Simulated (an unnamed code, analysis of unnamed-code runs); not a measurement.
# V_Al in AlAs (F-43m), charge 0

One charge state (0) of a vacancy in AlAs (F-43m), run in a cell of 54 host atoms with 1 Al taken out.

Method: plane-wave PAW DFT, PBE; relaxation and single points of a defect supercell, in the unnamed code.

### Step 1. Starting point

The cell holds 53 atoms: 26 Al and 27 As. Its edges and angles: a = 12.150 Å, b = 12.150 Å, c = 12.150 Å, α = 60.0°, β = 60.0°, γ = 60.0°. It derives from AlAs (space group F-43m). Nearest the centre at fractional (0.333, 0.667, 0.667): As30 at 2.48 Å, As34 at 2.48 Å, As18 at 2.48 Å, As35 at 2.48 Å, Al50 at 4.05 Å, Al46 at 4.05 Å, Al23 at 4.05 Å, Al31 at 4.05 Å.

As a file:

```xyz
53
Lattice="0.0000 8.5915 8.5915 8.5915 0.0000 8.5915 8.5915 8.5915 0.0000" Properties=species:S:1:pos:R:3 pbc="T T T"
Al    0.0000    0.0000    0.0000
As    1.4319    1.4319    1.4319
Al    2.8638    2.8638    0.0000
As    4.2957    4.2957    1.4319
Al    5.7276    5.7276    0.0000
As    7.1596    7.1596    1.4319
Al    2.8638    0.0000    2.8638
As    4.2957    1.4319    4.2957
Al    5.7276    2.8638    2.8638
As    7.1596    4.2957    4.2957
Al    8.5915    5.7276    2.8638
As   10.0234    7.1596    4.2957
Al    5.7276    0.0000    5.7276
As    7.1596    1.4319    7.1596
Al    8.5915    2.8638    5.7276
As   10.0234    4.2957    7.1596
Al   11.4553    5.7276    5.7276
As   12.8872    7.1596    7.1596
Al    0.0000    2.8638    2.8638
As    1.4319    4.2957    4.2957
Al    2.8638    5.7276    2.8638
As    4.2957    7.1596    4.2957
Al    5.7276    8.5915    2.8638
As    7.1596   10.0234    4.2957
Al    2.8638    2.8638    5.7276
As    4.2957    4.2957    7.1596
Al    5.7276    5.7276    5.7276
As    7.1596    7.1596    7.1596
Al    8.5915    8.5915    5.7276
As   10.0234   10.0234    7.1596
Al    5.7276    2.8638    8.5915
As    7.1596    4.2957   10.0234
Al    8.5915    5.7276    8.5915
As   10.0234    7.1596   10.0234
As   12.8872   10.0234   10.0234
Al    0.0000    5.7276    5.7276
As    1.4319    7.1596    7.1596
Al    2.8638    8.5915    5.7276
As    4.2957   10.0234    7.1596
Al    5.7276   11.4553    5.7276
As    7.1596   12.8872    7.1596
Al    2.8638    5.7276    8.5915
As    4.2957    7.1596   10.0234
Al    5.7276    8.5915    8.5915
As    7.1596   10.0234   10.0234
Al    8.5915   11.4553    8.5915
As   10.0234   12.8872   10.0234
Al    5.7276    5.7276   11.4553
As    7.1596    7.1596   12.8872
Al    8.5915    8.5915   11.4553
As   10.0234   10.0234   12.8872
Al   11.4553   11.4553   11.4553
As   12.8872   12.8872   12.8872
```

Known beforehand: the electronic dielectric constant, 9.51, and the static one, 11.54, computed on the host (DFPT, PBEsol, on the r2SCAN cell), and a cell off the functional's own equilibrium shifts the ionic part.

The cell's shortest repeat is 12.2 Å.

Spin is on, and the cell's moment is fixed at 3 μB.

### Step 2. Relaxing the atoms, PBE

Random displacements of about 0.05 Å break the site symmetry at the start, so that the relaxation can reach a distorted minimum if there is one. Forces are taken at the zone centre alone. The moment is locked at 3 μB to get this spin state; other moments, where tried, are runs of their own.

File q0_M3.relax_smeared/input.yaml:

```yaml
crystal:
  lattice:
    - [0.0, 2.86382453, 2.86382453]
    - [2.86382453, 0.0, 2.86382453]
    - [2.86382453, 2.86382453, 0.0]
  atoms:
    - { symbol: Al, position: [0.0, 0.0, 0.0] }
    - { symbol: As, position: [0.25, 0.25, 0.25] }
  supercell: [3, 3, 3]
  defects: [{ vacancy: 34 }]
basis:
  ecutwfc: 420
  xc_grid: 2
hamiltonian:
  xc: pbe
  pseudopotentials: { kind: paw, paw: { folder: soft_1 } }
kpoints:
  mp_grid: { grid: [1, 1, 1] }
magnetization:
  spin_polarized: true
  initial_magnetization: 3
  spin_locking: { lock_magnetization: hard }
scf:
  occupations: { method: fermi_dirac, width: 0.01 }
  max_iter: 100
output:
  forces: true
  charged_corrections: { epsilon: 9.51, static_epsilon: 11.54 }
relax:
  f_tol: 0.01
  max_steps: 80
  random_displacement: { amplitude: 0.05, seed: 8931 }
checkpoint:
  write: "../q0_M3.relax_smeared.run"
  compress: false
  write_wavefunctions: true
  write_every: 100000
```

Command:

```sh
dft run input.yaml --threads 4 --pin off --max-ram 7536MiB --backend cpu --events-out ev --progress --plain --runs-dir out
```

Numbers of over 12 decimals in the logs are rounded to 6 here.

The program printed:

```text
[... repeated set-up lines and file paths are left out, and long positions are rounded to six places ...]
Engine: dft, aarch64-unknown-linux-gnu
Pseudopotentials: kind: paw
Pseudopotential: Al, paw, valence charge 3, recommended cutoff 420 eV (normal), soft_1/Al.paw
Pseudopotential: As, paw, valence charge 15, recommended cutoff 420 eV (normal), soft_1/As.paw
Functional definition: PBE
  parameter kappa = 0.804
  parameter beta = 0.066725
  exchange = pbe_x(kappa = kappa, mu = beta*pi^2/3)
  correlation = pbe_c(beta = beta)
Crystal: 53 atoms, lattice volume = 1268.332 Å³
Basis set: ecut = 420 eV, 24933 PW (Γ), exchange–correlation on 180×180×180 points (8 copies of the dense FFT grid, shifted against one another)
Bands: 296, of which v1, the nominal top of the filled ones, is band 242 counted from 1 (241 counted from 0)
Symmetry: 1 space group operations
k-points: 1
Non-local potential: Al, projectors of the file, l = 0: 2, l = 1: 2, l = 2: 1
Non-local potential: As, projectors of the file, l = 0: 2, l = 1: 2, l = 2: 3, l = 3: 1
PAW form: soft (Blöchl's): semilocal exchange-correlation on the pseudo side does not see the compensation charge
PAW one-centre angular grid: Al, 110 points (default); XC on 64 Gauss nodes
PAW one-centre angular grid: As, 590 points (default); XC on 64 Gauss nodes
Initial density: superposition of atomic densities (chi_scale 0.1, normalization cell)
Starting moments: Σ|m| = 3 μB on 53 of 53 sites
Initial wavefunctions: pseudopotential atomic-orbital guess
Functional: x = pbe(κ = 0.804, μ = 0.219515), c = pbe(β = 0.066725)
SCF iter   1: F=—  HF=-145108.629073 eV  |F-HF|=—  |Δ(HF+E_count)|=         —  Δρ=2.10e-2 (↑2.10e-2 ↓2.01e-2)  dr2=2.77e1  dr2_m=3.46e-1  M=3.000 μB ∫|m|=3.042 μB  β_m=0.30  ethr=3.10e-3  ⟨swp⟩=6.0  Hψ=2170  notcnv=0  defer=14
preconditioner: auto → Resta (q_TF=auto, 2.323 Å⁻¹)  ε∞=4.5  [insulator: Δε(μ)=0.676 eV  Ē_g=8.160 eV  σ=0.010 eV  W_gap=1.00  n_scr=282 (ndim 8)  ℏωp=15.2 eV  f_vac=0.000  D(μ)=0.00/eV (n_scr^D=0)  ε∞_Penn≈4.5]
spin=Collinear: Resta preconditioning applied to the charge; magnetization (m = ρ↑ − ρ↓) channel mixes plain (no charge-response kernel on spin).
SCF iter   2: F=—  HF=-145105.531258 eV  |F-HF|=—  |Δ(HF+E_count)|=    3.10e0  Δρ=1.56e-2 (↑1.56e-2 ↓1.50e-2)  dr2=1.47e1  dr2_m=1.79e-1  M=3.000 μB ∫|m|=3.043 μB  β_m=0.65  ethr=3.10e-3  ⟨swp⟩=1.5  Hψ=688  notcnv=0  defer=82
SCF iter   3: F=—  HF=-145102.444230 eV  |F-HF|=—  |Δ(HF+E_count)|=    3.09e0  Δρ=2.39e-3 (↑2.39e-3 ↓2.37e-3)  dr2=3.39e-1  dr2_m=9.93e-4  M=3.000 μB ∫|m|=3.114 μB  β_m=0.62  ethr=3.05e-3  ⟨swp⟩=2.5  Hψ=719  notcnv=0  defer=82
SCF iter   4: F=—  HF=-145102.423260 eV  |F-HF|=—  |Δ(HF+E_count)|=   2.10e-2  Δρ=1.18e-3 (↑1.18e-3 ↓1.17e-3)  dr2=7.97e-2  dr2_m=2.53e-4  M=3.000 μB ∫|m|=3.134 μB  β_m=0.77  ethr=7.01e-5  ⟨swp⟩=2.5  Hψ=1179  notcnv=0  defer=98
SCF iter   5: F=—  HF=-145102.494776 eV  |F-HF|=—  |Δ(HF+E_count)|=   7.15e-2  Δρ=2.83e-4 (↑2.78e-4 ↓2.83e-4)  dr2=6.15e-3  dr2_m=7.20e-6  M=3.000 μB ∫|m|=3.143 μB  β_m=0.89  ethr=1.65e-5  ⟨swp⟩=3.0  Hψ=726  notcnv=0  defer=98
SCF iter   6: F=—  HF=-145102.505950 eV  |F-HF|=—  |Δ(HF+E_count)|=   1.12e-2  Δρ=7.50e-5 (↑7.00e-5 ↓7.50e-5)  dr2=3.86e-4  dr2_m=1.90e-6  M=3.000 μB ∫|m|=3.143 μB  β_m=0.94  ethr=1.27e-6  ⟨swp⟩=2.0  Hψ=919  notcnv=0  defer=98
SCF iter   7: F=—  HF=-145102.506865 eV  |F-HF|=—  |Δ(HF+E_count)|=   9.15e-4  Δρ=2.61e-5 (↑2.52e-5 ↓2.61e-5)  dr2=8.51e-5  dr2_m=2.35e-7  M=3.000 μB ∫|m|=3.142 μB  β_m=0.78  ethr=7.98e-8  ⟨swp⟩=2.5  Hψ=986  notcnv=0  defer=98
SCF iter   8: F=—  HF=-145102.506836 eV  |F-HF|=—  |Δ(HF+E_count)|=   2.89e-5  Δρ=7.89e-6 (↑7.68e-6 ↓7.89e-6)  dr2=3.23e-6  dr2_m=2.09e-8  M=3.000 μB ∫|m|=3.142 μB  β_m=0.83  ethr=1.76e-8  ⟨swp⟩=2.5  Hψ=978  notcnv=0  defer=98
SCF iter   9: F=-145102.506842 eV  HF=-145102.506841 eV  |F-HF|=7.74e-7  |Δ(HF+E_count)|=   5.19e-6  Δρ=2.43e-6 (↑2.39e-6 ↓2.43e-6)  dr2=5.32e-7  dr2_m=2.06e-9  M=3.000 μB ∫|m|=3.142 μB  ethr=5.18e-10  ⟨swp⟩=3.5  Hψ=1567  notcnv=0
SCF 1 converged in 9 iterations: F = -145102.506842 eV  dr2 = 5.32e-7
  greatest PAW one-centre occupation: 0.999 electrons in one spin orbital (limit 2), on the As atom at site 17 (counted from 0), in its partial waves of l = 2
relax step   1: F+E_penalty+E_count = -145102.50684224 eV  Δ(F+E_penalty+E_count) = +0.000e0 eV  max|allowed force component| = 7.780e-1 eV/Å  Δτ_max = 0.0000 Å  (9 SCF iters, dr2 threshold 2.50e-6 eV, accepted)
[... the SCF cycles and remarks between the steps are left out from here to the last step ...]
relax step   2: F+E_penalty+E_count = -145103.15696452 eV  Δ(F+E_penalty+E_count) = -6.501e-1 eV  max|allowed force component| = 2.215e-1 eV/Å  Δτ_max = 0.1320 Å  (6 SCF iters, dr2 threshold 3.78e-5 eV, accepted)
relax step   3: F+E_penalty+E_count = -145103.19095914 eV  Δ(F+E_penalty+E_count) = -3.399e-2 eV  max|allowed force component| = 9.171e-2 eV/Å  Δτ_max = 0.0937 Å  (7 SCF iters, dr2 threshold 3.07e-6 eV, accepted)
relax step   4: F+E_penalty+E_count = -145103.20390973 eV  Δ(F+E_penalty+E_count) = -1.295e-2 eV  max|allowed force component| = 7.715e-3 eV/Å  Δτ_max = 0.0427 Å  (7 SCF iters, dr2 threshold 6.82e-7 eV, accepted)
iter 1 solved again at ethr=6.77e-12 eV; its pass at ethr=3.10e-3 eV (dr2=3.27e-8 eV) is discarded
SCF iter   1: F=—  HF=-145103.203910 eV  |F-HF|=—  |Δ(HF+E_count)|=         —  Δρ=6.33e-7 (↑5.63e-7 ↓6.33e-7)  dr2=3.26e-8  dr2_m=2.88e-10  M=3.000 μB ∫|m|=3.157 μB  β_m=0.30  ethr=6.77e-12  ⟨swp⟩=1.0  Hψ=1648  notcnv=0  defer=98
SCF iter   2: F=-145103.203910 eV  HF=-145103.203910 eV  |F-HF|=2.50e-8  |Δ(HF+E_count)|=   1.14e-8  Δρ=5.08e-7 (↑4.59e-7 ↓5.08e-7)  dr2=2.21e-8  dr2_m=1.72e-10  M=3.000 μB ∫|m|=3.157 μB  ethr=6.76e-12  ⟨swp⟩=3.0  Hψ=1340  notcnv=0
SCF 5 converged in 2 iterations: F = -145103.203910 eV  dr2 = 2.21e-8
relax step   5: F+E_penalty+E_count = -145103.20390973 eV  Δ(F+E_penalty+E_count) = -6.054e-9 eV  max|allowed force component| = 7.714e-3 eV/Å  Δτ_max = 0.0000 Å  (2 SCF iters, accepted)
NSCF: frozen V_eff on 1 k-points
the band table was solved once a step of the walk had ended and its energy, with any forces and stress, was formed, with the checks that follow a solve (2365 applications of the Hamiltonian). They found nothing against the state; [...]
SCF converged after 2 iterations
Magnetization: 3.0000 μB (243.0000 up, 240.0000 down)
Absolute magnetization: 3.1474 μB (∫|ρ↑−ρ↓|, with the PAW one-centre terms)
Spin contamination: 0.0097 ħ² per cell (⟨S²⟩ above its minimum at these occupations)
Per-site moments (μB) at R_I (Å): [(0.000157147, 1.022842), (0.000831268, 1.021611), (0.000156515, 1.022859), [... 50 left out ...]
Free energy (F): -145103.203910 eV
Harris-Foulkes:  -145103.203910 eV  (|F-HF|=2.50e-8)
Internal energy: -145103.203910 eV  (E = F + TS)
E sigma→0 (E₀):  -145103.203910 eV
Fermi energy:    6.130436 (↑ 6.657869, ↓ 5.969206) eV
--- Per-component energies (eV) ---
  E_band       = -7490.504432
  E_kinetic    = 3246.595775
  E_local      = -65349.422212  (includes V_loc(G=0)·N_el)
  E_nonlocal   = -10362.365987
  E_hartree    = 35427.123901
  E_xc         = -2879.216930
  E_vxc        = -2747.597482  (∫ρ·V_xc dr)
  E_paw        = -66573.089390  (= ΣΔE_a)
  E_vpaw       = -3131.961604  (= ΣTr[D̂ρ^β])
  E_aug_tail   = -0.000168  (compensation charges beyond the density's cutoff)
  E_ewald      = -38612.828899
  E_smearing   = -0.000000  (= −TS)
  E_closure    = -0.000000  (closes the sum)
  Σ components = -145103.203910   (vs F -145103.203910, Δ=0.00e0)
--- Forces (eV/Å), atoms counted from 1 ---
  atom   1  Al     0.00004265     0.00021166     0.00066190
  atom   2  As    -0.00016057    -0.00133691    -0.00123036
  [... 2 atoms left out ...]
  atom   5  Al    -0.00071278    -0.00138180     0.00650171
  [... 12 atoms left out ...]
  atom  18  As     0.00241326     0.00110423    -0.00370914
  [... 4 atoms left out ...]
  atom  23  Al    -0.00474327     0.00243675    -0.00395543
  [... 1 atom left out ...]
  atom  25  Al    -0.00107432     0.00110675     0.00118572
  [... 4 atoms left out ...]
  atom  30  As     0.00741730    -0.00236364     0.00471743
  atom  31  Al    -0.00153845    -0.00315249     0.00126697
  [... 2 atoms left out ...]
  atom  34  As     0.00034603     0.00448393     0.00303724
  atom  35  As     0.00243177    -0.00353085    -0.00229412
  [... 10 atoms left out ...]
  atom  46  Al    -0.00495225    -0.00067947     0.00261704
  [... 5 atoms left out ...]
  atom  52  Al     0.00340156     0.00002605    -0.00260404
  [... 1 atom left out ...]
  max |Σ_I F_I| component: 7.22e-6 eV/Å
--- Band table (eV) ---
  k-point 0 ↑: bands = ["-28.7510", "-28.7491", "-28.7487", "-28.7474", [... 288 left out ...] "11.1202", "11.1211", "11.1215", "11.8184"]
  k-point 0 ↓: bands = ["-28.6997", "-28.6991", "-28.6988", "-28.6985", [... 288 left out ...] "11.2212", "11.2221", "11.2225", "11.8363"]
--- Relaxed structure (5 steps of the walk, 5 accepted, 0 SCFs on fresh bases) ---
  F+E_penalty+E_count = -145103.20390973 eV   max|allowed force component| = 7.714e-3 eV/Å
  atoms:
    - { symbol: Al, position: [0.000433, -0.001495, 0.000414] }
    - { symbol: As, position: [0.083263, 0.082122, 0.084125] }
    [... 2 atoms left out ...]
    - { symbol: Al, position: [0.000647, -0.000808, 0.666842] }
    [... 12 atoms left out ...]
    - { symbol: As, position: [0.070469, 0.753009, 0.754954] }
    [... 4 atoms left out ...]
    - { symbol: Al, position: [0.332948, -0.000482, 0.666774] }
    [... 1 atom left out ...]
    - { symbol: Al, position: [0.332837, 0.332486, 0.001482] }
    [... 4 atoms left out ...]
    - { symbol: As, position: [0.421489, 0.401203, 0.755380] }
    - { symbol: Al, position: [0.332975, 0.664843, 0.001410] }
    [... 2 atoms left out ...]
    - { symbol: As, position: [0.421232, 0.753143, 0.403977] }
    - { symbol: As, position: [0.421636, 0.753336, 0.755247] }
    [... 10 atoms left out ...]
    - { symbol: Al, position: [0.667557, 0.332464, 0.666784] }
    [... 5 atoms left out ...]
    - { symbol: Al, position: [0.667766, 0.664790, 0.666690] }
    [... 1 atom left out ...]
```

It took 76 s on 4 threads of Arm Neoverse V2, shared host; peak memory 2.5 GiB.

The steps of the relaxation:

```tsv
step	energy less that of the first step (eV)	largest force component (eV/Å)
1	0.0000	0.7780
2	-0.6501	0.2215
3	-0.6841	0.0917
4	-0.6971	0.0077
5	-0.6971	0.0077
```

The atoms that moved most (Å, from the sites as typed, ahead of the random displacement, the mean shift of all atoms taken out):

```tsv
atom	dx	dy	dz	length
As30	-0.081	0.080	-0.082	0.140
As35	0.079	0.080	0.081	0.139
As34	-0.077	-0.077	0.076	0.133
As18	0.074	-0.076	-0.075	0.130
Al29	-0.002	-0.011	-0.002	0.011
Al52	-0.010	0.002	0.003	0.011
Al25	0.011	0.001	-0.002	0.011
Al23	0.002	-0.010	0.002	0.010
```

The largest force component ends at 0.0077 eV/Å, within the tolerance of 0.01 eV/Å. The energy fell by 0.70 eV, counted from the randomly displaced start.

Neighbours of the ideal centre at the end:

```tsv
atom	distance (Å)
As34	2.606
As18	2.608
As35	2.615
As30	2.634
Al21	4.039
Al5	4.041
Al23	4.043
Al50	4.048
Al33	4.049
Al52	4.052
Al17	4.053
Al13	4.053
Al31	4.054
Al46	4.061
Al29	4.064
Al25	4.064
```

(Part 1 of 2 ends here.)

[Logs are printed without paths, hosts, clocks, repeated set-up lines and the standing remarks that a program may print on its own settings, such as how far it seeks lower states.]

[Hosts, paths, dates, database ids (printed as entryN), source tags and the programs' standing remarks are cut or masked in the printed files.]

[A defect's name tells the site on which it was built; relaxed atoms can leave that site.]

[For some hosts the program warned that the k-mesh of the response run may be too coarse for force constants and the static dielectric constant; such warnings are not shown here.]
